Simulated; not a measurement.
# Angle-resolved view of the (100) face of bcc W (8-atom slab)

How far below the vacuum do the levels of the (100) face of bcc W (8-atom slab) lie, and where along the normal do they sit? Spin–orbit coupling is left out of the bands unless a step names it.

From the literature, measured:
- Band energy, second peak, energy below Fermi level (Ref. 1): 0.78 eV (field emission energy spectroscopy; clean tungsten facet, earlier experiment; literature value; field emission peak position, energy given as positive below Fermi level). Quoted in “Surface States and Resonances in Field Emission from Low Index Facets of Clean Tungsten”, 2001, arxiv:cond-mat/0105500.

Calculated with an electronic-structure code; DFT, PBEsol, plane-wave PAW, scalar-relativistic; PAW set soft_1.

This is a report of a sequence of runs, with most program output left out.

## Step 1: Set-up

The cell holds 8 atoms: 8 W. Cell: a = 3.165 Å, b = 3.165 Å, c = 27.076 Å, α = 90.0°, β = 90.0°, γ = 90.0°. It derives from W. How the cell was made: stoichiometric; both faces alike. Regions: L1, 1 atom (1 W); L2, 1 atom (1 W); L3, 1 atom (1 W); mid, 2 atoms (2 W); rest, 3 atoms (3 W). Vacuum lies along c.

## Step 2: Relaxation

The cut or typed positions aren't at rest, and spectra shift with geometry, so the relaxation comes first. 2 atoms are held to stand for the bulk.

The input, input.yaml:

```yaml
crystal:
  lattice:
    - [3.16469, 0.0, 0.0]
    - [0.0, 3.16469, 0.0]
    - [0.0, 0.0, 27.076415]
  atoms:
    - { symbol: W, position: [1.0, 1.0, 0.70453991] }
    - { symbol: W, position: [0.5, 0.5, 0.646099936] }
    - { symbol: W, position: [1.0, 1.0, 0.587659962] }
    - { symbol: W, position: [0.5, 0.5, 0.529219987] }
    - { symbol: W, position: [1.0, 1.0, 0.470780013] }
    - { symbol: W, position: [0.5, 0.5, 0.412340038] }
    - { symbol: W, position: [1.0, 1.0, 0.353900064] }
    - { symbol: W, position: [0.5, 0.5, 0.29546009] }
kpoints:
  mp_grid: { grid: [10, 10, 1] }
scf:
  occupations: { method: fermi_dirac, width: 0.05 }
  n_extra_bands: 8
hamiltonian:
  xc: pbesol
  pseudopotentials: { kind: paw, paw: { folder: soft_1 }, xc_functional: pbe }
output:
  forces: true
  write_potential: true
  volumetric_format: []
relax:
  f_tol: 0.03
  max_steps: 45
  constraints: [{ sites: [3, 4] }]
```

Started as:

```sh
dft run input.yaml --threads 4 --pin off --max-ram 14336MiB --backend cpu --events-out ev --progress --plain --runs-dir out
```

The job ended after 67 s (4 threads of Intel Xeon at 2.50GHz (Skylake/Cascade Lake), shared host; peak memory 0.87 GiB).

Step by step:

| step | energy less that of the first step (eV) | largest force component (eV/Å) |
| --- | --- | --- |
| 1 | 0.0000 | 1.9472 |
| 2 | -0.2071 | 1.7790 |
| 3 | -0.3748 | 0.4482 |
| 4 | -0.4252 | 0.0802 |
| 5 | -0.4260 | 0.0077 |

The run keeps the 16 symmetry operations that it works with, so distortions that break them were not tested.

The atoms that moved most (Å):

| atom | dx | dy | dz | length |
| --- | --- | --- | --- | --- |
| W8 | 0.000 | 0.000 | 0.200 | 0.200 |
| W1 | 0.000 | 0.000 | -0.200 | 0.200 |
| W6 | 0.000 | 0.000 | 0.033 | 0.033 |
| W3 | 0.000 | 0.000 | -0.033 | 0.033 |

This step gave:

```yaml
free_energy: -82055.2353 eV
energy_at_zero_smearing: -82055.2057 eV
smearing_term_ts: 0.05926 eV
fermi_energy: 8.151 eV
symmetry_operations: 16
work_function_upper_face: 4.201 eV
work_function_lower_face: 4.201 eV
```

The relaxation ends 53 meV an atom lower, with a largest force component of 0.0077 eV/Å on the free atoms.

## Step 3: Layer-resolved bands, DOS and potential

The main run: bands along the zone's path, each state's share in the top and middle regions, the DOS and the planar potential.

The input, input.yaml:

```yaml
crystal:
  lattice:
    - [3.16469, 0.0, 0.0]
    - [0.0, 3.16469, 0.0]
    - [0.0, 0.0, 27.076415]
  atoms:
    - { symbol: W, position: [1.0, 1.0, 0.6971505597] }
    - { symbol: W, position: [0.5, 0.5, 0.6460425915] }
    - { symbol: W, position: [1.0, 1.0, 0.5864234367] }
    - { symbol: W, position: [0.5, 0.5, 0.529219987] }
    - { symbol: W, position: [1.0, 1.0, 0.470780013] }
    - { symbol: W, position: [0.5, 0.5, 0.4135765633] }
    - { symbol: W, position: [1.0, 1.0, 0.3539574085] }
    - { symbol: W, position: [0.5, 0.5, 0.3028494403] }
kpoints:
  mp_grid: { grid: [12, 12, 1] }
scf:
  occupations: { method: fermi_dirac, width: 0.05 }
  n_extra_bands: 9
hamiltonian:
  xc: pbesol
  pseudopotentials: { kind: paw, paw: { folder: soft_1 }, xc_functional: pbe }
output:
  forces: true
  write_potential: true
  volumetric_format: []
  dos:
    projected: true
    de: 0.05
    e_range: [-30, 12]
    method: { smearing: { sigma: 0.15, scheme: gaussian } }
  eigenstates:
    kpoints:
      - [0.5, 0.5, 0.0]
      - [0.475, 0.475, 0.0]
      - [0.45, 0.45, 0.0]
      - [0.425, 0.425, 0.0]
      - [0.4, 0.4, 0.0]
      - [0.375, 0.375, 0.0]
      # [... 40 more points ...]
      - [0.5, 0.42857143, 0.0]
      - [0.5, 0.46428571, 0.0]
    e_range: [-8.0, 4.0]
    unfold:
      supercell_matrix: [[1, 0, 0], [0, 1, 0], [0, 0, 1]]
      layers:
        axis: 3
        edges: [0.155119, 0.383767, 0.419082, 0.580918, 0.616233, 0.84488]
```

The job ended after 43 s (4 threads; peak memory 1 GiB).

Numbers from this step:

```
free energy                                    : -82055.2398 eV
energy at zero smearing                        : -82055.2153 eV
smearing term TS                               : 0.04882 eV
Fermi energy                                   : 8.162 eV
zero of energy                                 : Fermi level
share of occupied states in no projected shell : 0.0216 of the occupied states in the window
DOS at the Fermi level                         : 6.186 states/eV/cell
work function, upper face                      : 4.204 eV
work function, lower face                      : 4.204 eV
```

A(k,E), total over k along the path and E. Zero: Fermi level.

Ten even steps from '0' (0.0 eV⁻¹) to '9' (11.0 eV⁻¹), each cell a mean:
```
014122213323243345213333212110
003300112321113442331000031100
000331222356455533323332301100
310134344556863222333345222013
021012223467677522354443520120
002000011215952333312221021200
321200112267577435532223214133
113433334652225666553333344511
456553356420001443223311354564
754799864100000144345544432247
456679531000001112433466678854
886544732111111101134334543688
433334454221111110110001233344
001242244433333212333333223100
011223334322223355321000253110
332221113432223432112335731233
001101100245554221113345223100
332110010001110000244431000233
000001101000000011231100000000
000000110110001101200000000000
000000001001110001000000000000
000000010100000011000000000000
```
Columns: k along the path (Å⁻¹) from 0 to 3.39; rows upwards: E (eV) from -7.7 to 1.29.

A(k,E), top over k along the path and E. Zero: Fermi level.

Ten even steps from '0' (0.01 eV⁻¹) to '9' (3.35 eV⁻¹), each cell a mean:
```
026124211223233244112332114210
004400222210112441220000142200
000552223355455422212233411200
100136566767974112232245223001
010012224588698632343333530010
001000011113642343212221021100
321100112144234334432111113123
113332222331112455553332223411
567643324310000233223210234565
755797653100000023344444322247
344445330000000111322355677743
333334631111110101112122322333
322224454321112110000001233223
001121133444433311344444322100
001111112212222355311000132100
321110101221112211101123410123
000001000123332111112232111000
110000010000100000122210000111
000000101000000011110000000000
000000010110001100100000000000
000000001001110001000000000000
000000000100000010000000000000
```
Columns: k along the path (Å⁻¹) from 0 to 3.39; rows upwards: E (eV) from -7.7 to 1.29.

A(k,E), middle over k along the path and E. Zero: Fermi level.

Ten even steps from '0' (0.0 eV⁻¹) to '9' (5.0 eV⁻¹), each cell a mean:
```
000000003312132223112223200000
000000001320102332220000000000
000000001244234334323221000000
410000001122332111223322100014
021000000123232211233332210120
002000000114741112211221011200
211200002268676333432123313112
001332224642124444443223353310
122232365310001432112100344221
322577742100000143112323332123
346568521000000112422344346633
997533421111111100134445532699
433222232110001000110000013334
001232232211111102210000013100
001124333222222233210000142100
111111113421112432102345731111
002100000145454211112224333200
432210010001110000134341000244
000001001000000011232100000000
000000100010001100200000000000
000000000001110001000000000000
000000010000000001000000000000
```
Columns: k along the path (Å⁻¹) from 0 to 3.39; rows upwards: E (eV) from -7.7 to 1.29.

Peaks of A(k,E) at the labelled points: for each region the eleven nearest the zero at most, each over 6 % of that point's highest, and the highest may be left out; weight and spread sum the levels within three half widths or 0.3 eV, so near peaks share levels. Peaks of the spectral function, the first 40 of 77 rows:

| point | weight on | E (eV) | A (1/eV) | weight near the peak | rms spread of levels (eV) |
| --- | --- | --- | --- | --- | --- |
| M | total | -3.42 | 16.44 | 4 | 0.015 |
| M | total | -3.08 | 9.283 | 2 | 0 |
| M | total | -2.58 | 14.28 | 4 | 0.033 |
| M | total | -2.06 | 8.504 | 2 | 0 |
| M | total | -1.26 | 8.176 | 2 | 0 |
| M | total | -0.08 | 8.095 | 2 | 0 |
| M | top | -3.42 | 1.869 | 0.406 | 0.013 |
| M | top | -3.08 | 2.205 | 0.49 | 0 |
| M | top | -2.58 | 4.77 | 1.351 | 0.033 |
| M | top | -2.06 | 3.172 | 0.758 | 0 |
| M | top | -1.26 | 2.272 | 0.555 | 0 |
| M | top | -0.08 | 1.221 | 0.296 | 0 |
| M | middle | -4.98 | 1.424 | 0.341 | 0 |
| M | middle | -3.74 | 4.101 | 2.399 | 0.143 |
| M | middle | -3.44 | 9.555 | 3.269 | 0.136 |
| M | middle | -3.08 | 3.016 | 0.606 | 0 |
| M | middle | -2.58 | 3.038 | 0.827 | 0.033 |
| M | middle | -2.06 | 1.701 | 0.388 | 0 |
| M | middle | -1.26 | 2.405 | 0.588 | 0 |
| M | middle | -0.08 | 4.503 | 1.123 | 0 |
| Γ | total | -4.22 | 5.14 | 2 | 0.086 |
| Γ | total | -4.06 | 5.001 | 2 | 0.086 |
| Γ | total | -3.36 | 4.188 | 1 | 0 |
| Γ | total | -1.66 | 4.606 | 1 | 0 |
| Γ | total | -1.12 | 19.65 | 6 | 0.104 |
| Γ | total | -0.76 | 11.63 | 3 | 0.039 |
| Γ | total | -0.22 | 15.3 | 6 | 0.114 |
| Γ | total | 0.02 | 6.714 | 6 | 0.223 |
| Γ | total | 0.28 | 8.936 | 3 | 0.126 |
| Γ | total | 0.86 | 4.577 | 1 | 0 |
| Γ | top | -4.22 | 1.958 | 0.771 | 0.086 |
| Γ | top | -4.06 | 1.856 | 0.771 | 0.086 |
| Γ | top | -3.36 | 0.824 | 0.191 | 0 |
| Γ | top | -1.66 | 0.825 | 0.177 | 0 |
| Γ | top | -1.1 | 2.449 | 0.92 | 0.132 |
| Γ | top | -0.76 | 3.489 | 0.961 | 0.04 |
| Γ | top | -0.24 | 6.293 | 2.303 | 0.102 |
| Γ | top | 0 | 2.136 | 2.212 | 0.224 |
| Γ | top | 0.28 | 2.929 | 0.945 | 0.123 |
| Γ | top | 0.86 | 0.851 | 0.165 | 0 |

The DOS has structure finer than the step of the table below, so its rows give means over 0.5 eV, whole bins alone (the curve runs from -11.1 to 1.02 eV). Peaks (eV: height): total -4.17: 8.22, -3.17: 12.3, -2.08: 10.5, -0.38: 10.3; W 5d -4.17: 6.50, -3.17: 11.9, -0.38: 9.16; W 6s -6.58: 1.27, -5.97: 1.78, -5.47: 1.82, -4.17: 1.55; W 6p* -1.48: 0.504, -0.17: 0.564.

* holds the states left over by the projection beside any projected weight of its own. The DOS by E, zero at the Fermi level; means over each step; values in states/eV/cell:

| E (eV) | total | W 5d | W 6s | W 6p* |
| --- | --- | --- | --- | --- |
| -10.0 | 0 | 0 | 0 | 0 |
| -9.5 | 0.0253 | 4.7e-5 | 0.0250 | 2.4e-4 |
| -9.0 | 0.233 | 9.4e-4 | 0.229 | 0.00305 |
| -8.5 | 0.398 | 0.00565 | 0.383 | 0.00860 |
| -8.0 | 0.621 | 0.0219 | 0.582 | 0.0173 |
| -7.5 | 0.647 | 0.0418 | 0.585 | 0.0203 |
| -7.0 | 1.07 | 0.123 | 0.909 | 0.0370 |
| -6.5 | 1.51 | 0.352 | 1.11 | 0.0469 |
| -6.0 | 3.51 | 1.87 | 1.57 | 0.0711 |
| -5.5 | 4.95 | 3.24 | 1.62 | 0.0898 |
| -5.0 | 6.17 | 4.72 | 1.34 | 0.110 |
| -4.5 | 7.47 | 6.11 | 1.22 | 0.139 |
| -4.0 | 6.64 | 5.45 | 1.04 | 0.143 |
| -3.5 | 7.17 | 6.75 | 0.271 | 0.149 |
| -3.0 | 11.2 | 10.7 | 0.230 | 0.250 |
| -2.5 | 9.76 | 9.02 | 0.457 | 0.286 |
| -2.0 | 10.3 | 9.11 | 0.790 | 0.443 |
| -1.5 | 8.39 | 7.15 | 0.774 | 0.466 |
| -1.0 | 4.31 | 3.49 | 0.482 | 0.342 |
| -0.5 | 7.98 | 7.11 | 0.461 | 0.409 |
| 0.0 | 6.77 | 5.86 | 0.460 | 0.450 |
| 0.5 | 4.64 | 3.92 | 0.391 | 0.321 |

Sums over each group's atoms; a table of it gives point samples, which can step over narrow peaks. Table of DOS of the group by E, zero at the Fermi level; 7 of 10 lines; values in states/eV:

| E (eV) | other layers: W 5d | middle: W 5d | layer 1: W 5d | layer 3: W 5d | layer 2: W 5d | other layers: W 6s | middle: W 6s |
| --- | --- | --- | --- | --- | --- | --- | --- |
| -11.03 | 0 | 0 | 0 | 0 | 0 | 0 | 0 |
| -10.62 | 0 | 0 | 0 | 0 | 0 | 0 | 0 |
| -10.03 | 0 | 0 | 0 | 0 | 0 | 0 | 0 |
| -9.62 | 0 | 0 | 0 | 0 | 0 | 9.7e-5 | 1.5e-4 |
| -9.03 | 4.6e-4 | 1.2e-4 | 1.9e-4 | 7.7e-5 | 1.9e-4 | 0.0836 | 0.128 |
| -8.62 | 0.00174 | 6.6e-4 | 6.4e-4 | 4.2e-4 | 6.8e-4 | 0.0937 | 0.143 |
| -8.22 | 0.00318 | 0.00216 | 6.3e-4 | 9.3e-4 | 0.00163 | 0.162 | 0.0615 |
| -7.62 | 0.0113 | 0.0116 | 0.00350 | 0.00359 | 0.00418 | 0.249 | 0.143 |
| -7.22 | 0.0220 | 0.0266 | 0.00712 | 0.00698 | 0.00785 | 0.267 | 0.109 |
| -6.62 | 0.0903 | 0.0910 | 0.0197 | 0.0362 | 0.0345 | 0.455 | 0.331 |
| -6.22 | 0.255 | 0.268 | 0.0390 | 0.138 | 0.0788 | 0.403 | 0.368 |
| -5.83 | 0.816 | 0.903 | 0.109 | 0.433 | 0.274 | 0.533 | 0.574 |
| -5.22 | 1.32 | 1.22 | 0.203 | 0.585 | 0.528 | 0.545 | 0.377 |
| -4.83 | 2.04 | 1.57 | 0.294 | 1.01 | 0.733 | 0.443 | 0.373 |
| -4.22 | 2.49 | 1.31 | 0.750 | 0.756 | 0.987 | 0.675 | 0.143 |
| -3.83 | 1.86 | 0.859 | 0.403 | 0.493 | 0.959 | 0.274 | 0.0670 |
| -3.42 | 2.58 | 2.43 | 0.448 | 1.17 | 0.964 | 0.0775 | 0.0272 |
| -2.83 | 4.09 | 2.22 | 1.27 | 1.11 | 1.71 | 0.116 | 0.0553 |
| -2.42 | 3.14 | 2.29 | 1.03 | 0.965 | 1.15 | 0.199 | 0.125 |
| -1.82 | 3.12 | 2.56 | 1.10 | 1.14 | 0.874 | 0.348 | 0.215 |
| -1.43 | 2.24 | 1.71 | 0.793 | 0.773 | 0.672 | 0.250 | 0.180 |
| -1.02 | 1.37 | 0.779 | 0.608 | 0.357 | 0.408 | 0.218 | 0.107 |
| -0.42 | 3.90 | 1.29 | 2.62 | 0.681 | 0.602 | 0.281 | 0.0494 |
| -0.03 | 2.42 | 0.621 | 1.59 | 0.552 | 0.277 | 0.178 | 0.0456 |
| 0.57 | 1.23 | 0.680 | 0.575 | 0.321 | 0.331 | 0.150 | 0.0321 |
| 0.97 | 1.93 | 1.26 | 0.765 | 0.630 | 0.534 | 0.187 | 0.0584 |

This run's widths, added to any smearing of the DOS itself: Gaussian 0.15 eV, Lorentzian 0.1 eV plus 0.05 an eV of depth. Table of intensity by binding energy, zero at the Fermi level; values in % of the maximum within 13 eV:

| binding energy (eV) | 21.2 eV | 150 eV | 250 eV | 1486.7 eV | 9251.7 eV |
| --- | --- | --- | --- | --- | --- |
| -1.0 | 1.63 | 1.69 | 1.77 | 1.59 | 1.66 |
| -0.5 | 3.21 | 3.38 | 3.46 | 3.07 | 3.16 |
| 0.0 | 37.1 | 40.4 | 39.9 | 34.0 | 34.2 |
| 0.5 | 84.1 | 90.4 | 89.6 | 77.6 | 77.7 |
| 1.0 | 42.7 | 44.6 | 47.0 | 41.8 | 44.4 |
| 1.5 | 74.1 | 73.7 | 78.9 | 74.3 | 78.0 |
| 2.0 | 91.4 | 89.7 | 95.6 | 91.5 | 94.8 |
| 2.5 | 91.1 | 88.1 | 92.7 | 90.2 | 91.4 |
| 3.0 | 99.9 | 94.3 | 99.3 | 99.5 | 99.4 |
| 3.5 | 67.1 | 63.1 | 68.1 | 68.2 | 69.7 |
| 4.0 | 57.1 | 59.9 | 65.4 | 58.0 | 63.1 |
| 4.5 | 57.6 | 59.6 | 66.5 | 59.7 | 66.4 |
| 5.0 | 44.1 | 45.8 | 53.2 | 47.3 | 55.4 |
| 5.5 | 30.7 | 34.2 | 41.7 | 34.3 | 43.9 |
| 6.0 | 18.3 | 22.4 | 28.7 | 21.4 | 30.7 |
| 6.5 | 6.97 | 11.4 | 15.7 | 9.10 | 16.4 |
| 7.0 | 3.40 | 7.17 | 10.4 | 5.02 | 10.8 |
| 7.5 | 1.93 | 4.64 | 6.95 | 3.08 | 7.26 |
| 8.0 | 1.28 | 3.65 | 5.62 | 2.26 | 5.88 |
| 8.5 | 0.879 | 2.48 | 3.84 | 1.57 | 4.11 |
| 9.0 | 0.651 | 1.60 | 2.45 | 1.07 | 2.65 |
| 9.5 | 0.509 | 0.896 | 1.26 | 0.688 | 1.34 |
| 10.0 | 0.417 | 0.585 | 0.764 | 0.499 | 0.796 |
| 10.5 | 0.350 | 0.452 | 0.569 | 0.402 | 0.588 |
| 11.0 | 0.299 | 0.370 | 0.457 | 0.336 | 0.470 |

Maxima picked by a test of local sharpness, so broad peaks and shoulders can be missing; peaks within 0.45 eV of a curve's cut are left out. Valence peaks, by row:

| photon energy (eV) | binding energy (eV) | height (% of the maximum within 13 eV) | main shell | its share (%) |
| --- | --- | --- | --- | --- |
| 21.2 | 4.2 | 59.83 | W 5d | 99.73 |
| 21.2 | 3.05 | 99.98 | W 5d | 99.84 |
| 21.2 | 2.9 | 100 | W 5d | 99.83 |
| 21.2 | 2.15 | 92.62 | W 5d | 99.69 |
| 21.2 | 0.4 | 92.25 | W 5d | 99.65 |
| 150 | 4.2 | 63.6 | W 5d | 87.56 |
| 150 | 2.85 | 95.68 | W 5d | 97.65 |
| 150 | 2.1 | 90.37 | W 5d | 95.12 |
| 150 | 0.4 | 100 | W 5d | 96.05 |
| 250 | 4.2 | 70 | W 5d | 82.22 |
| 250 | 2.85 | 100 | W 5d | 96.3 |
| 250 | 2.1 | 96.13 | W 5d | 92.42 |
| 250 | 0.4 | 98.69 | W 5d | 93.56 |
| 1487 | 4.25 | 61.08 | W 5d | 96 |
| 1487 | 3.1 | 100 | W 5d | 99.27 |
| 1487 | 2.15 | 92.51 | W 5d | 98.3 |
| 1487 | 0.4 | 84.66 | W 5d | 98.36 |
| 9252 | 4.25 | 67.76 | W 5d | 84.13 |
| 9252 | 3.1 | 100 | W 5d | 96.87 |
| 9252 | 2.1 | 95.35 | W 5d | 92.58 |
| 9252 | 0.4 | 84.75 | W 5d | 93.07 |

The planar mean, electrostatic potential oscillates, so the rows of the table below give means over windows of 1.55 Å about each position, cut where the curve ends. Its maxima inside the range that stand out by 2 % of the span (Å: eV): 10.4: -8.94, 12.0: -9.84, 13.5: -9.30, 15.1: -9.84, 16.6: -8.94. Its minima: 9.4: -13.0, 11.3: -12.7, 12.7: -12.7, 14.4: -12.7, 15.8: -12.7, 17.6: -13.0.

From the Fermi level. The planar mean, electrostatic potential by z; means over each step:

| z (Å) | planar mean, electrostatic potential (eV) |
| --- | --- |
| 0.78 | 4.20 |
| 2.33 | 4.20 |
| 3.88 | 4.20 |
| 5.43 | 4.07 |
| 6.98 | -0.0817 |
| 8.53 | -12.1 |
| 10.08 | -11.1 |
| 11.63 | -11.4 |
| 13.18 | -11.2 |
| 14.73 | -11.4 |
| 16.28 | -11.0 |
| 17.83 | -12.5 |
| 19.38 | -6.97 |
| 20.93 | 3.51 |
| 22.48 | 4.18 |
| 24.03 | 4.20 |
| 25.58 | 4.20 |

Shapes are the site's partial DOS without matrix elements, which overweights lines from ligand s bands. Intensity, W L-beta5 against emission energy less the core level's binding energy, zero at the Fermi level; read off at these points:

| emission energy less the core level's binding energy (eV) | intensity, W L-beta5 (% of the unpolarised maximum) |
| --- | --- |
| -11.00 | 12.7 |
| -10.50 | 14.4 |
| -10.00 | 16.4 |
| -9.50 | 18.8 |
| -9.00 | 21.8 |
| -8.50 | 25.5 |
| -8.00 | 30.0 |
| -7.50 | 35.4 |
| -7.00 | 41.8 |
| -6.50 | 49.3 |
| -6.00 | 57.6 |
| -5.50 | 66.4 |
| -5.00 | 75.2 |
| -4.50 | 83.5 |
| -4.00 | 90.7 |
| -3.50 | 96.2 |
| -3.00 | 99.4 |
| -2.68 | 100.0 |
| -2.50 | 99.8 |
| -2.00 | 97.4 |
| -1.50 | 92.3 |
| -1.00 | 85.0 |
| -0.50 | 76.3 |
| 0.00 | 66.7 |
| 0.50 | 57.2 |
| 1.00 | 48.3 |

Sums over each group's atoms; left-over states aren't shared out by site. Site centres, by row:

| group | element | shell | occupied states | centre of occupied part (eV) | centre up to the window's top (eV) |
| --- | --- | --- | --- | --- | --- |
| layer 1 | W | 6s | 0.9827 | -3.818 | -3.299 |
| layer 1 | W | 5d | 4.941 | -2.066 | -1.625 |
| layer 2 | W | 6s | 0.8595 | -5.188 | -4.868 |
| layer 2 | W | 5d | 4.893 | -3.063 | -2.756 |
| layer 3 | W | 6s | 0.8654 | -5.252 | -5.065 |
| layer 3 | W | 5d | 4.878 | -3.074 | -2.684 |
| middle | W | 6s | 1.727 | -5.235 | -5.073 |
| middle | W | 5d | 9.794 | -3.029 | -2.685 |
| other layers | W | 6s | 2.708 | -4.711 | -4.329 |
| other layers | W | 5d | 14.71 | -2.732 | -2.33 |

Window up to 1.0 eV. Shell moments, by row:

| element | shell | occupied states an atom | centre of occupied part (eV) | rms width of occupied part (eV) | centre up to the window's top (eV) | rms width up to the window's top (eV) |
| --- | --- | --- | --- | --- | --- | --- |
| W | 6s | 0.8928 | -4.838 | 2.207 | -4.502 | 2.503 |
| W | 6p* | 0.2053 | -2.358 | 1.816 | -1.767 | 2.011 |
| W | 5d | 4.902 | -2.806 | 1.57 | -2.416 | 1.83 |

Shapes are the site's partial DOS without matrix elements, which overweights lines from ligand s bands. Emission peaks, by row:

| line | energy (eV) | height (%) |
| --- | --- | --- |
| W L-beta5 | -2.65 | 100 |

The spectra weight each projected shell by its atomic cross section (Dirac–Hartree–Slater) and angular factor, for unpolarised light with the analyser at 90° from the beam. Broadening, on top of any smearing of the DOS itself: a Gaussian of 0.15 eV and a Lorentzian of 0.1 eV plus 0.05 times the binding energy (full widths), Fermi edge at 300 K. Each atom is damped by exp[−depth/(λ cos θ)], θ = 60° from the normal, λ from the universal curve. Curves are cut 10 eV under the photon energy, above any shell that the free atom's threshold puts out of reach, or at the lower edge of the window: 11.1 eV at 21.2 eV, 11.1 eV at 150 eV, 11.1 eV at 250 eV, 11.1 eV at 1486.7 eV and 11.1 eV at 9251.7 eV. A star in tables and legends marks shells that hold the states left over by the projection (2.2 % of the filled ones), a stand-in for orbitals that the files don't project on. Dipole terms alone, which is rough above 3 keV; no background, satellites or final-state effects.

Share of each shell in the spectrum's area (%), by photon energy:

| shell | 21.2 eV | 150 eV | 250 eV | 1486.7 eV | 9251.7 eV |
| --- | --- | --- | --- | --- | --- |
| W 6s | 0.1 | 9.0 | 13.8 | 3.3 | 13.6 |
| W 5d | 99.7 | 90.6 | 85.5 | 96.4 | 85.5 |

(Continued in part 2 of 2.)

[Logs are printed without paths, hosts, clocks, repeated set-up lines and the standing remarks that a program may print on its own settings, such as how far it seeks lower states.]

[Hosts, paths, dates, database ids (printed as entryN), source tags and the programs' standing remarks are cut or masked in the printed files.]

[Maps of the electrostatic potential energy from the program leave out the sawtooth potential of an applied field or a dipole correction, so their vacuum need not be flat; work functions include it.]
